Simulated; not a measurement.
## RbCuF3: parallel and opposed starts

Does RbCuF3 prefer parallel or opposed moments?

Method: LDA with U = 6 eV on Cu d; plane-wave spin-polarised DFT, collinear, default PAW files, self-consistent single point.

## Step 1: Starting point

The structure is cubic, space group Pm-3m (No. 221). Conventional cell: a = 4.070 Å, b = 4.070 Å, c = 4.070 Å, α = 90.00°, β = 90.00°, γ = 90.00°. Rb has 12 F at 2.88 Å nearest. Nearest to Cu lie 6 F at 2.03 Å. Nearest to F lie 2 Cu at 2.03 Å and 4 Rb at 2.88 Å. Farther neighbours and most contacts between anions are not listed.

## Step 2: Run 1 (ferro +)

The first start has every moment pointing the same way.

Input file input.yaml:

```yaml
crystal:
  lattice:
    - [4.06999474, 0.0, 0.0]
    - [0.0, 4.06999474, 0.0]
    - [0.0, 0.0, 4.06999474]
  atoms:
    - { symbol: Rb, position: [0.5, 0.5, 0.5] }
    - { symbol: Cu, position: [0.0, 0.0, 0.0], spin: 1.0 }
    - { symbol: F, position: [0.5, 0.0, 0.0] }
    - { symbol: F, position: [0.0, 0.0, 0.5] }
    - { symbol: F, position: [0.0, 0.5, 0.0] }
magnetization:
  spin_polarized: true
kpoints:
  mp_grid: { grid: [8, 8, 8] }
hamiltonian:
  xc: lda
  hubbard:
    sites: [{ species: Cu, l: d, u_eff: 6.0 }]
    projectors: ortho-atomic
scf:
  occupations: { method: fermi_dirac, width: 0.05 }
checkpoint:
  write: ground.run
  compress: false
  write_wavefunctions: false
  write_every: 100000
```

Command:

```
dft run input.yaml --threads 4 --pin off --max-ram 8192MiB --backend cpu --events-out ev --progress --plain --runs-dir out
```

Numbers of over 12 decimals in the logs are rounded to 6 here.

The log of the run:

```text
Engine: dft, aarch64-unknown-linux-gnu
Pseudopotentials: kind: paw
Pseudopotential: Rb, paw, valence charge 9, recommended cutoff 420 eV (normal), Rb.paw
Pseudopotential: Cu, paw, valence charge 19, recommended cutoff 420 eV (normal), Cu.paw
Pseudopotential: F, paw, valence charge 7, recommended cutoff 420 eV (normal), F.paw
Functional definition: SPW92
  exchange = slater_x
  correlation = pw_c
Crystal: 5 atoms, lattice volume = 67.419 Å³
Basis set: ecut = 420 eV, 1357 PW (Γ)
Bands: 30, of which v1, the nominal top of the filled ones, is band 25 counted from 1 (24 counted from 0)
Symmetry: 48 space group operations
Space group: Pm-3m (ITA 221), of the structure as read, at distance tolerance 4.1e-5 Å
Magnetic group: BNS 221.92 (UNI 1594), of the structure as read, at distance tolerance 4.1e-5 Å
k-points: 35 of 512
Non-local potential: Rb, projectors of the file, l = 0: 3, l = 1: 2, l = 2: 2
Non-local potential: Cu, projectors of the file, l = 0: 3, l = 1: 2, l = 2: 3, l = 3: 1
Non-local potential: F, projectors of the file, l = 0: 2, l = 1: 2, l = 2: 1
PAW form: soft (Blöchl's): semilocal exchange-correlation on the pseudo side does not see the compensation charge
PAW frozen core: Rb, regenerated for the run's functional, and the local potential with it (the file was generated under x = pbe(κ = 0.804, μ = 0.219515), c = pbe(β = 0.066725))
PAW frozen core: Cu, regenerated for the run's functional, and the local potential with it (the file was generated under x = pbe(κ = 0.804, μ = 0.219515), c = pbe(β = 0.066725))
PAW frozen core: F, regenerated for the run's functional, and the local potential with it (the file was generated under x = pbe(κ = 0.804, μ = 0.219515), c = pbe(β = 0.066725))
PAW one-centre angular grid: Rb, 110 points (default); XC on 64 Gauss nodes
PAW one-centre angular grid: Cu, 590 points (default); XC on 64 Gauss nodes
PAW one-centre angular grid: F, 110 points (default); XC on 64 Gauss nodes
Initial density: superposition of atomic densities (chi_scale 0.1, normalization cell, long waves kept (reshape's long-wave potential 0.00 eV rms))
Starting moments: Σ|m| = 1 μB on 1 of 5 sites
Initial wavefunctions: pseudopotential atomic-orbital guess
Functional: x = slater, c = lda
SCF iter   1: F=—  HF=-12116.495634 eV  |F-HF|=—  |Δ(HF+E_count)|=         —  Δρ=1.68e-1 (↑9.90e-2 ↓1.68e-1)  dr2=3.27e1  dr2_m=2.06e0  M=0.138 μB ∫|m|=0.147 μB  β_m=0.30  ethr=3.10e-3  ⟨swp⟩=6.2  Hψ=9093  notcnv=0
preconditioner: auto → Kerker (q_TF=auto, 2.587 Å⁻¹)  [metal: Δε(μ)=0.007 eV  Ē_g=16.047 eV  σ=0.050 eV  W_gap=0.04  n_scr=18 (ndim 8)  ℏωp=29.0 eV  f_vac=0.008  D(μ)=4.58/eV (n_scr^D=56)]
spin=Collinear: Kerker preconditioning applied to the charge; magnetization (m = ρ↑ − ρ↓) channel mixes plain (no charge-response kernel on spin).
SCF iter   2: F=—  HF=-12109.517569 eV  |F-HF|=—  |Δ(HF+E_count)|=    6.98e0  Δρ=6.19e-2 (↑3.91e-2 ↓6.19e-2)  dr2=4.59e0  dr2_m=6.77e-1  M=0.267 μB ∫|m|=0.274 μB  β_m=0.30  ethr=3.10e-3  ⟨swp⟩=3.0  Hψ=4949  notcnv=0  defer=70
preconditioner: auto → Resta (q_TF=auto, 2.587 Å⁻¹)  ε∞=4.4  [insulator: Δε(μ)=0.147 eV  Ē_g=15.756 eV  σ=0.050 eV  W_gap=0.62  n_scr=18 (ndim 8)  ℏωp=29.0 eV  f_vac=0.012  D(μ)=0.85/eV (n_scr^D=0)  ε∞_Penn≈4.4]
spin=Collinear: Resta preconditioning applied to the charge; magnetization (m = ρ↑ − ρ↓) channel mixes plain (no charge-response kernel on spin).
SCF iter   3: F=—  HF=-12108.402698 eV  |F-HF|=—  |Δ(HF+E_count)|=    1.11e0  Δρ=2.67e-2 (↑2.67e-2 ↓2.38e-2)  dr2=8.50e-1  dr2_m=2.20e-1  M=0.328 μB ∫|m|=0.335 μB  β_m=0.30  ethr=3.10e-3  ⟨swp⟩=3.3  Hψ=4081  notcnv=0  defer=70
SCF iter   4: F=—  HF=-12108.312670 eV  |F-HF|=—  |Δ(HF+E_count)|=   9.00e-2  Δρ=1.36e-2 (↑1.36e-2 ↓1.18e-2)  dr2=1.27e-1  dr2_m=7.21e-2  M=0.374 μB ∫|m|=0.380 μB  β_m=0.30  ethr=1.74e-3  ⟨swp⟩=3.0  Hψ=4890  notcnv=0  defer=70
SCF iter   5: F=—  HF=-12108.353004 eV  |F-HF|=—  |Δ(HF+E_count)|=   4.03e-2  Δρ=1.27e-2 (↑1.27e-2 ↓6.38e-3)  dr2=1.78e-1  dr2_m=1.07e-2  M=0.448 μB ∫|m|=0.454 μB  β_m=1.00  ethr=2.60e-4  ⟨swp⟩=3.0  Hψ=4533  notcnv=0  defer=70
SCF iter   6: F=—  HF=-12108.356119 eV  |F-HF|=—  |Δ(HF+E_count)|=   3.11e-3  Δρ=5.47e-3 (↑3.88e-3 ↓5.47e-3)  dr2=5.48e-2  dr2_m=1.73e-3  M=0.487 μB ∫|m|=0.498 μB  β_m=1.00  ethr=2.60e-4  ⟨swp⟩=2.0  Hψ=3032  notcnv=0  defer=70
SCF iter   7: F=—  HF=-12108.334785 eV  |F-HF|=—  |Δ(HF+E_count)|=   2.13e-2  Δρ=4.89e-3 (↑3.91e-3 ↓4.89e-3)  dr2=2.42e-2  dr2_m=3.34e-4  M=0.501 μB ∫|m|=0.513 μB  β_m=0.30  ethr=1.12e-4  ⟨swp⟩=2.8  Hψ=3592  notcnv=0  defer=70
SCF iter   8: F=—  HF=-12108.341179 eV  |F-HF|=—  |Δ(HF+E_count)|=   6.39e-3  Δρ=3.89e-3 (↑3.89e-3 ↓2.03e-3)  dr2=2.53e-3  dr2_m=4.23e-3  M=0.552 μB ∫|m|=0.564 μB  β_m=1.00  ethr=4.95e-5  ⟨swp⟩=1.6  Hψ=2630  notcnv=0  defer=70
SCF iter   9: F=—  HF=-12108.350056 eV  |F-HF|=—  |Δ(HF+E_count)|=   8.88e-3  Δρ=3.12e-3 (↑3.12e-3 ↓1.60e-3)  dr2=1.24e-3  dr2_m=3.20e-3  M=0.603 μB ∫|m|=0.616 μB  β_m=1.00  ethr=5.17e-6  ⟨swp⟩=2.0  Hψ=3675  notcnv=0  defer=70
SCF iter  10: F=—  HF=-12108.355543 eV  |F-HF|=—  |Δ(HF+E_count)|=   5.49e-3  Δρ=3.80e-3 (↑3.03e-3 ↓3.80e-3)  dr2=1.30e-3  dr2_m=6.84e-3  M=0.672 μB ∫|m|=0.686 μB  β_m=1.00  ethr=2.53e-6  ⟨swp⟩=2.0  Hψ=3189  notcnv=0  defer=70
[...]
spin-set hold released at iteration 15 (site moments' squared step at or under half its running peak, from the soft ceiling on): the magnetisation degrees of freedom join the quasi-Newton model from the next iteration; the mixer history was flushed
[...]
SCF 1 converged in 22 iterations: F = -12108.425973 eV  dr2 = 2.48e-8
  greatest PAW one-centre occupation: 1.000 electrons in one spin orbital (limit 2), on the Cu atom at site 1 (counted from 0), in its partial waves of l = 0
Symmetry: 16 space group operations
k-points: 75 of 512
Initial density: read from a saved state, or passed on in memory by an earlier SCF of this step, an earlier step, the calling program or the single point that the run made first
Starting moments: Σ|m| = 1 μB on 1 of 5 sites; this step starts from the density that it was given
Initial wavefunctions: those read from a saved state, or passed on in memory by an earlier step or the calling program
[...]
preconditioner: auto → Kerker (q_TF=auto, 2.587 Å⁻¹)  [metal: Δε(μ)=0.063 eV  Ē_g=16.155 eV  σ=0.050 eV  W_gap=0.30  n_scr=18 (ndim 8)  ℏωp=29.0 eV  f_vac=0.037  D(μ)=0.96/eV (n_scr^D=6)]
spin=Collinear: Kerker preconditioning applied to the charge; magnetization (m = ρ↑ − ρ↓) channel mixes plain (no charge-response kernel on spin).
[...]
SCF iter   6: F=-12108.530482 eV  HF=-12108.530482 eV  |F-HF|=8.59e-9  |Δ(HF+E_count)|=   4.45e-8  Δρ=2.88e-6 (↑2.88e-6 ↓2.75e-6)  dr2=9.48e-9  dr2_m=7.52e-10  M=1.000 μB ∫|m|=1.034 μB  ethr=2.04e-10  ⟨swp⟩=1.1  Hψ=11340  notcnv=0
SCF iter   7: F=-12108.530482 eV  HF=-12108.530482 eV  |F-HF|=8.63e-9  |Δ(HF+E_count)|=  7.28e-11  Δρ=2.89e-6 (↑2.89e-6 ↓2.75e-6)  dr2=9.52e-9  dr2_m=7.58e-10  M=1.000 μB ∫|m|=1.034 μB  ethr=1.93e-11  ⟨swp⟩=1.1  Hψ=13422  notcnv=0
SCF 2 converged in 7 iterations: F = -12108.530482 eV  dr2 = 9.52e-9
iter 1 solved again at ethr=1.93e-11 eV; its pass at ethr=3.10e-3 eV (dr2=9.45e-9 eV) is discarded
SCF iter   1: F=—  HF=-12108.530482 eV  |F-HF|=—  |Δ(HF+E_count)|=         —  Δρ=2.88e-6 (↑2.88e-6 ↓2.73e-6)  dr2=9.44e-9  dr2_m=7.55e-10  M=1.000 μB ∫|m|=1.034 μB  β_m=0.30  ethr=1.93e-11  ⟨swp⟩=1.0  Hψ=16993  notcnv=0
preconditioner: auto → Kerker (q_TF=auto, 2.587 Å⁻¹)  [metal: Δε(μ)=0.051 eV  Ē_g=16.344 eV  σ=0.050 eV  W_gap=0.25  n_scr=18 (ndim 8)  ℏωp=29.0 eV  f_vac=0.036  D(μ)=0.22/eV (n_scr^D=0)]
spin=Collinear: Kerker preconditioning applied to the charge; magnetization (m = ρ↑ − ρ↓) channel mixes plain (no charge-response kernel on spin).
SCF iter   2: F=-12108.530482 eV  HF=-12108.530482 eV  |F-HF|=7.93e-10  |Δ(HF+E_count)|=   2.12e-9  Δρ=1.42e-6 (↑1.40e-6 ↓1.42e-6)  dr2=1.43e-9  dr2_m=5.87e-10  M=1.000 μB ∫|m|=1.034 μB  ethr=1.93e-11  ⟨swp⟩=4.1  Hψ=10700  notcnv=0
SCF 3 converged in 2 iterations: F = -12108.530482 eV  dr2 = 1.43e-9
Symmetry: 8 space group operations
k-points: 125 of 512
iter 1 solved again at ethr=2.90e-12 eV; its pass at ethr=2.04e-6 eV (dr2=1.42e-9 eV) is discarded
SCF iter   1: F=—  HF=-12108.530482 eV  |F-HF|=—  |Δ(HF+E_count)|=         —  Δρ=1.42e-6 (↑1.39e-6 ↓1.42e-6)  dr2=1.40e-9  dr2_m=5.87e-10  M=1.000 μB ∫|m|=1.034 μB  ethr=2.90e-12  ⟨swp⟩=1.0  Hψ=36781  notcnv=0
spin=Collinear: Kerker preconditioning applied to the charge; magnetization (m = ρ↑ − ρ↓) channel mixes plain (no charge-response kernel on spin).
SCF iter   2: F=—  HF=-12108.530479 eV  |F-HF|=—  |Δ(HF+E_count)|=   3.80e-6  Δρ=9.66e-5 (↑4.63e-5 ↓9.66e-5)  dr2=4.36e-6  dr2_m=6.21e-7  M=1.000 μB ∫|m|=1.034 μB  ethr=2.04e-6  ⟨swp⟩=1.0  Hψ=30201  notcnv=0
SCF iter   3: F=—  HF=-12108.530473 eV  |F-HF|=—  |Δ(HF+E_count)|=   5.08e-6  Δρ=1.79e-5 (↑1.15e-5 ↓1.79e-5)  dr2=3.00e-7  dr2_m=1.01e-8  M=1.000 μB ∫|m|=1.034 μB  ethr=3.33e-8  ⟨swp⟩=1.0  Hψ=16000  notcnv=0
SCF iter   4: F=-12108.530482 eV  HF=-12108.530482 eV  |F-HF|=5.78e-10  |Δ(HF+E_count)|=   8.87e-6  Δρ=9.14e-7 (↑2.92e-7 ↓9.14e-7)  dr2=7.45e-10  dr2_m=7.62e-11  M=1.000 μB ∫|m|=1.034 μB  ethr=2.04e-10  ⟨swp⟩=1.0  Hψ=16061  notcnv=0
an SCF along what the orbitals of the run's state read of its open shells (or to have them read: on a GPU, or by another smearing), with 40 of the crystal's symmetry operations given up (125 k-points in place of 35), reached no lower state that the run goes on to. This is no proof of a minimum
SCF converged after 2 iterations
Magnetization: 1.0000 μB (25.0000 up, 24.0000 down)
Absolute magnetization: 1.0207 μB (∫|ρ↑−ρ↓|, with the PAW one-centre terms)
Spin contamination: 0.0004 ħ² per cell (⟨S²⟩ above its minimum at these occupations)
Per-site moments (μB) at R_I (Å): [(-0.000737314, 1.187142), (0.801052, 0.839436415125), (0.017952, 0.839436415125), (0.079553, 0.839436415125), (0.079553, 0.839436415125)]
Free energy (F): -12108.530482 eV
Harris-Foulkes:  -12108.530482 eV  (|F-HF|=7.93e-10)
Internal energy: -12108.528624 eV  (E = F + TS)
E sigma→0 (E₀):  -12108.529553 eV
Entropy (-TS):   -0.001858 eV (-0.372 meV/atom)
Fermi energy:    5.457581 eV
--- Per-component energies (eV) ---
  E_band       = -687.696431
  E_kinetic    = 1102.891410
  E_local      = -7906.376179  (includes V_loc(G=0)·N_el)
  E_nonlocal   = 797.298190
  E_hartree    = 3290.694008
  E_xc         = -450.699401
  E_vxc        = -552.930788  (∫ρ·V_xc dr)
  E_hubbard    = 0.651204  (on-site DFT+U / exact-exchange correction)
  E_vhub       = -26.261506  (the Hubbard potential's part of the band-sum identity)
  E_paw        = -4674.680804  (= ΣΔE_a)
  E_vpaw       = -683.710410  (= ΣTr[D̂ρ^β])
  E_aug_tail   = 0.006662  (compensation charges beyond the density's cutoff)
  E_ewald      = -4269.374389
  E_core_change = 1.060674  (= ΣΔE_core)
  E_smearing   = -0.001858  (= −TS)
  E_closure    = 0.000000  (closes the sum)
  Σ components = -12108.530482   (vs F -12108.530482, Δ=0.00e0)
--- Band table (eV; the first three rows and the last of 150) ---
  k-point 0 ↑: bands = [... 21 lower, 3.0335, 3.4381, 3.5797, 3.5797, 9.4022, 13.4625, 13.5073, 15.2438, ... 1 higher]
  k-point 1 ↑: bands = [... 21 lower, 3.0544, 3.4227, 3.4702, 3.5457, 9.7108, 13.6208, 13.7164, 15.3577, ... 1 higher]
  k-point 2 ↑: bands = [... 21 lower, 3.1095, 3.2461, 3.3861, 3.4625, 10.5176, 13.9949, 14.0891, 15.8118, ... 1 higher]
  k-point 74 ↓: bands = [... 21 lower, 3.9229, 3.9229, 5.5635, 7.2667, 13.4135, 13.4135, 13.5395, 15.7946, ... 1 higher]
Occupation matrices written to <dir>
```

Run time: 67 s. Hardware: 4 threads of Arm Neoverse V1, shared host; peak memory 1.5 GiB.

Site moment by atom:

```
atom  site moment (μB)
 Rb1            -0.001
 Cu2             0.801
  F3             0.018
  F4             0.080
  F5             0.080
```

The run ends ferromagnetic, with moments up to 0.801 μB.

## Step 3: Order 2, typed as antiferro q=(1/2,1/2,1/2) +−

Wavevectors q are in fractions of the reciprocal vectors of the first cell as typed.

Opposed moments come next; the k mesh has the same density, so that energies compare.

The shells start from the occupation matrices of the lowest run so far, in the hope that the orders share one orbital state.

The cell is doubled to 10 atoms to hold this order.

Input file input.yaml:

```yaml
crystal:
  lattice:
    - [8.13998948, 0.0, 0.0]
    - [4.06999474, 4.06999474, 0.0]
    - [4.06999474, 0.0, 4.06999474]
  atoms:
    - { symbol: Rb, position: [0.75, 0.5, 0.5] }
    - { symbol: Rb, position: [0.25, 0.5, 0.5] }
    - { symbol: Cu, position: [0.0, 0.0, 0.0], spin: 1.0 }
    - { symbol: Cu, position: [0.5, 0.0, 0.0], spin: -1.0 }
    - { symbol: F, position: [0.25, 0.0, 0.0] }
    - { symbol: F, position: [0.75, 0.0, 0.0] }
    - { symbol: F, position: [0.75, 0.0, 0.5] }
    - { symbol: F, position: [0.25, 0.0, 0.5] }
    - { symbol: F, position: [0.75, 0.5, 0.0] }
    - { symbol: F, position: [0.25, 0.5, 0.0] }
magnetization:
  spin_polarized: true
kpoints:
  mp_grid: { grid: [4, 8, 8] }
hamiltonian:
  xc: lda
  hubbard:
    occupation_matrices:
      a1_more:
        matrix:
          - [0.994, 0.0, 0.0, -0.0006, 0.0]
          - [0.0, 0.9979, 0.0, 0.0, 0.0]
          - [0.0, 0.0, 0.9973, 0.0, 0.0]
          - [-0.0006, 0.0, 0.0, 0.9947, 0.0]
          - [0.0, 0.0, 0.0, 0.0, 0.9979]
      a1_less:
        matrix:
          - [0.4173, 0.0, 0.0, -0.3263, 0.0]
          - [0.0, 0.998, 0.0, 0.0, 0.0]
          - [0.0, 0.0, 0.9979, 0.0, 0.0]
          - [-0.3263, 0.0, 0.0, 0.7941, 0.0]
          - [0.0, 0.0, 0.0, 0.0, 0.998]
    sites:
      - { site: 2, l: d, u_eff: 6.0, starting_ns: [{ spin: up, occupation_matrix: a1_more }, { spin: down, occupation_matrix: a1_less }] }
      - { site: 3, l: d, u_eff: 6.0, starting_ns: [{ spin: up, occupation_matrix: a1_less }, { spin: down, occupation_matrix: a1_more }] }
    projectors: ortho-atomic
scf:
  occupations: { method: fermi_dirac, width: 0.05 }
  lower_state_search: "off"
checkpoint:
  write: ground.run
  compress: false
  write_wavefunctions: false
  write_every: 100000
```

The log of the run:

```text
Warning: crystal.symmetry: narrowed to the stabiliser of the occupation matrices — unitary ops 48 → 8, anti-unitary 48 → 8; lowered by the specified shells (site 2, l: d), (site 3, l: d); largest admitted image defect 4.4e-16, smallest excluded 1.6e-5 — at a rounding scale rather than a splitting's, so precision (not physics) most likely lowered the group: (i) a fixed point transcribed at too few decimals — re-emit the block at full precision (to 7 decimals or more, rounded to nearest) from a symmetrised source (a converged report's `n_mat` / `n_mat_spinor`) (of a frozen-density pass: in the run whose state it reads); [rest of the remark cut]
[...]
Crystal: 10 atoms, lattice volume = 134.838 Å³
Basis set: ecut = 420 eV, 2685 PW (Γ)
Bands: 60, of which v1, the nominal top of the filled ones, is band 49 counted from 1 (48 counted from 0)
Symmetry: 8 space group operations
k-points: 63 of 256
[...]
Starting moments: Σ|m| = 2 μB on 2 of 10 sites
[...]
SCF iter   1: F=—  HF=-24230.060247 eV  |F-HF|=—  |Δ(HF+E_count)|=         —  Δρ=1.32e-1 (↑1.32e-1 ↓1.32e-1)  dr2=6.06e1  dr2_m=3.37e0  M=0.000 μB ∫|m|=0.333 μB  β_m=0.30  ethr=3.10e-3  ⟨swp⟩=7.0  Hψ=14912  notcnv=0  defer=28
[...]
SCF iter   6: F=—  HF=-24217.140750 eV  |F-HF|=—  |Δ(HF+E_count)|=   3.19e-2  Δρ=2.81e-3 (↑2.81e-3 ↓2.81e-3)  dr2=2.37e-2  dr2_m=1.85e-3  M=0.000 μB ∫|m|=1.727 μB  β_m=0.30  ethr=2.13e-4  ⟨swp⟩=3.0  Hψ=6195  notcnv=0  defer=274
[...]
spin-set hold released at iteration 6 (site moments contracting): the magnetisation degrees of freedom join the quasi-Newton model from the next iteration; the mixer history was flushed
SCF iter   7: F=—  HF=-24217.152768 eV  |F-HF|=—  |Δ(HF+E_count)|=   1.20e-2  Δρ=1.60e-3 (↑1.60e-3 ↓1.60e-3)  dr2=1.51e-2  dr2_m=2.29e-4  M=0.000 μB ∫|m|=1.738 μB  β_m=0.57  ethr=2.42e-5  ⟨swp⟩=2.0  Hψ=5453  notcnv=0  defer=274
[...]
SCF iter  14: F=-24217.167281 eV  HF=-24217.167281 eV  |F-HF|=4.11e-9  |Δ(HF+E_count)|=   1.05e-7  Δρ=3.60e-6 (↑3.60e-6 ↓3.60e-6)  dr2=2.59e-8  dr2_m=5.61e-9  M=0.000 μB ∫|m|=1.738 μB  ethr=1.02e-10  ⟨swp⟩=1.0  Hψ=9847  notcnv=0
SCF 1 converged in 14 iterations: F = -24217.167281 eV  dr2 = 2.59e-8
[...]
SCF converged after 14 iterations
Magnetization: 0.0000 μB (49.0000 up, 49.0000 down)
Absolute magnetization: 1.7016 μB (∫|ρ↑−ρ↓|, with the PAW one-centre terms)
[...]
Per-site moments (μB) at R_I (Å): [(-2.6340501286105486e-19, 1.187142), (2.6340501286105813e-19, 1.187142), (0.754772, 0.839436415125), (-0.754772, 0.839436415125), (-6.79076069830889e-18, 0.839436415125), (1.9746611370900489e-16, 0.839436415125), (-1.986830189122805e-17, 0.839436415125), (1.986830189122802e-17, 0.839436415125), (-8.466622937434504e-18, 0.839436415125), (8.466622937434442e-18, 0.839436415125)]
Free energy (F): -24217.167281 eV
[...]
Internal energy: -24217.167253 eV  (E = F + TS)
E sigma→0 (E₀):  -24217.167267 eV
Entropy (-TS):   -0.000028 eV (-0.003 meV/atom)
Fermi energy:    5.738495 eV
[...]
--- Specified on-site occupations, and those of the state reported ---
  electrons in the specified blocks: 18.3742 specified, 18.4120 found
  site 2 (l=d) ↓: largest change of an orbital's occupation 0.0173; electrons 4.2053 specified, 4.2343 found; spectral distance 0.0204
  site 3 (l=d) ↑: largest change of an orbital's occupation 0.0173; electrons 4.2053 specified, 4.2343 found; spectral distance 0.0204
[...]
Occupation matrices written to <dir>
```

Elapsed: 11 s, on 4 threads; peak memory 1.1 GiB; 42 s of CPU time.

Site moment by atom:

```
atom  site moment (μB)
 Rb1             0.000
 Rb2             0.000
 Cu3             0.755
 Cu4            -0.755
  F5             0.000
  F6             0.000
  F7             0.000
  F8             0.000
  F9             0.000
 F10             0.000
```

The run ends antiferromagnetic, with moments up to 0.755 μB, 10.6 meV an atom below the first run in free energy.

(Part 1 of 2 ends here.)

[Logs and program files are shortened in this print: banners, set-up blocks, solver, clock and traceback lines can be left out without a mark of their own.]

[Logs are printed without paths, hosts, clocks, repeated set-up lines and the standing remarks that a program may print on its own settings, such as how far it seeks lower states.]

[Hosts, paths, dates, database ids (printed as entryN), source tags and the programs' standing remarks are cut or masked in the printed files.]

[Where a cell is said to come from a database of computed structures, the database is the Materials Project.]
